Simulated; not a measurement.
# MnF2: parallel and opposed starts

A self-consistent run ends on one state, which hangs on the start. Several orders of MnF2 are therefore started and their energies compared.

Calculated with an electronic-structure code; LDA with U = 2.4 eV on Mn d; plane-wave spin-polarised DFT, collinear, default PAW files, self-consistent single point.

### 1. Starting point

It takes space group P4_2/mnm (No. 136, tetragonal). The conventional cell has a = 4.874 Å, b = 4.874 Å, c = 3.311 Å, α = 90.00°, β = 90.00°, γ = 90.00°. Nearest to Mn lie 6 F at 2.10 to 2.13 Å. F has 3 Mn at 2.10 to 2.13 Å nearest. Farther neighbours and most contacts between anions are not listed.

### 2. Order 1, typed as ferro ++

The first start has every moment pointing the same way.

Input file input.yaml:

```yaml
crystal:
  lattice:
    - [4.8738, 0.0, 0.0]
    - [0.0, 4.8738, 0.0]
    - [0.0, 0.0, 3.3107]
  atoms:
    - { symbol: Mn, position: [0.0, 0.0, 0.0], spin: 4.5 }
    - { symbol: Mn, position: [0.5, 0.5, 0.5], spin: 4.5 }
    - { symbol: F, position: [0.3053, 0.3053, 0.0] }
    - { symbol: F, position: [0.1947, 0.8053, 0.5] }
    - { symbol: F, position: [0.6947, 0.6947, 0.0] }
    - { symbol: F, position: [0.8053, 0.1947, 0.5] }
magnetization:
  spin_polarized: true
kpoints:
  mp_grid: { grid: [6, 6, 8] }
hamiltonian:
  xc: lda
  hubbard:
    sites: [{ species: Mn, l: d, u_eff: 2.4 }]
    projectors: ortho-atomic
scf:
  occupations: { method: fermi_dirac, width: 0.02 }
checkpoint:
  write: ground.run
  compress: false
  write_wavefunctions: false
  write_every: 100000
output:
  write_density: true
  write_potential: true
  elf: true
  volumetric_format: npy
```

Run with:

```bash
dft run input.yaml --threads 4 --pin off --max-ram 8192MiB --backend cpu --events-out ev --progress --plain --runs-dir out
```

The runs that follow: start 2: antiferro q=(0,1/2,1/2) +−+−; order 3, typed as antiferro +−; start 4: antiferro q=(1/2,1/2,1/2) +−+−; run 5 (antiferro q=(0,1/2,1/2) +−+−); run 6 (ferro ++); the states side by side; against a Heisenberg model. Settings of the main run: cutoff 420 eV, 6×6×8 k-mesh, Fermi-Dirac occupations, smearing width 0.02 eV, start orbitals atoms, PAW set soft 2.

In doubt: warnings of the run leave room for a lower electronic state (in some of the runs), so energies may not be the lowest and differences between runs may mislead.

Before running: what should come out for the largest site moment in that state?

Opposed moments of equal size cancel, so the cell has no net moment. Symmetry leaves 2 kinds of site among the 6 atoms, and equivalent atoms carry values of equal size. Of the runs that finished, the antiferromagnetic state from the start «antiferro +−» lies lowest, with moments up to 4.18 μB, 15 meV a magnetic atom below the next, another antiferromagnetic state.

```
lowest state found                : antiferromagnetic (started as antiferro +−)
largest site moment in that state : 4.18 μB
net moment a cell in that state   : 0 μB
next state                        : antiferromagnetic, 15.1 meV a magnetic atom higher
```

The moments on Mn change by no more than 1 % between the orders, so they keep their size. The couplings rank the orders as the self-consistent runs do; the largest miss is 0.224 meV, on an order at 15.5 meV.

Wall times in the study that this comes from, which may hold more runs than are used here (LDA+U, spin-polarised, MnF2, cutoff 420 eV), all on 4 threads of Arm Neoverse V1, shared host:

| run | atoms | k-mesh | runs | wall time |
| --- | --- | --- | --- | --- |
| SCF | 6 | 6×6×8 | 3 | 7 to 20 s each |
| SCF | 12 | 6×5×8 | 2 | 26 to 27 s each |
| SCF | 12 | 6×6×12 | 1 | 29 s |
| SCF, exchange couplings and bands, from a saved state | 6 | 6×6×8 | 2 | 44 s to 11 min each |

Each time is that of one step. Some steps read the files of earlier runs, which need not all be listed here.

[Logs and program files are shortened in this print: banners, set-up blocks, solver, clock and traceback lines can be left out without a mark of their own.]

[Logs are printed without paths, hosts, clocks, repeated set-up lines and the standing remarks that a program may print on its own settings, such as how far it seeks lower states.]

[Hosts, paths, dates, database ids (printed as entryN), source tags and the programs' standing remarks are cut or masked in the printed files.]

[Where a cell is said to come from a database of computed structures, the database is the Materials Project.]
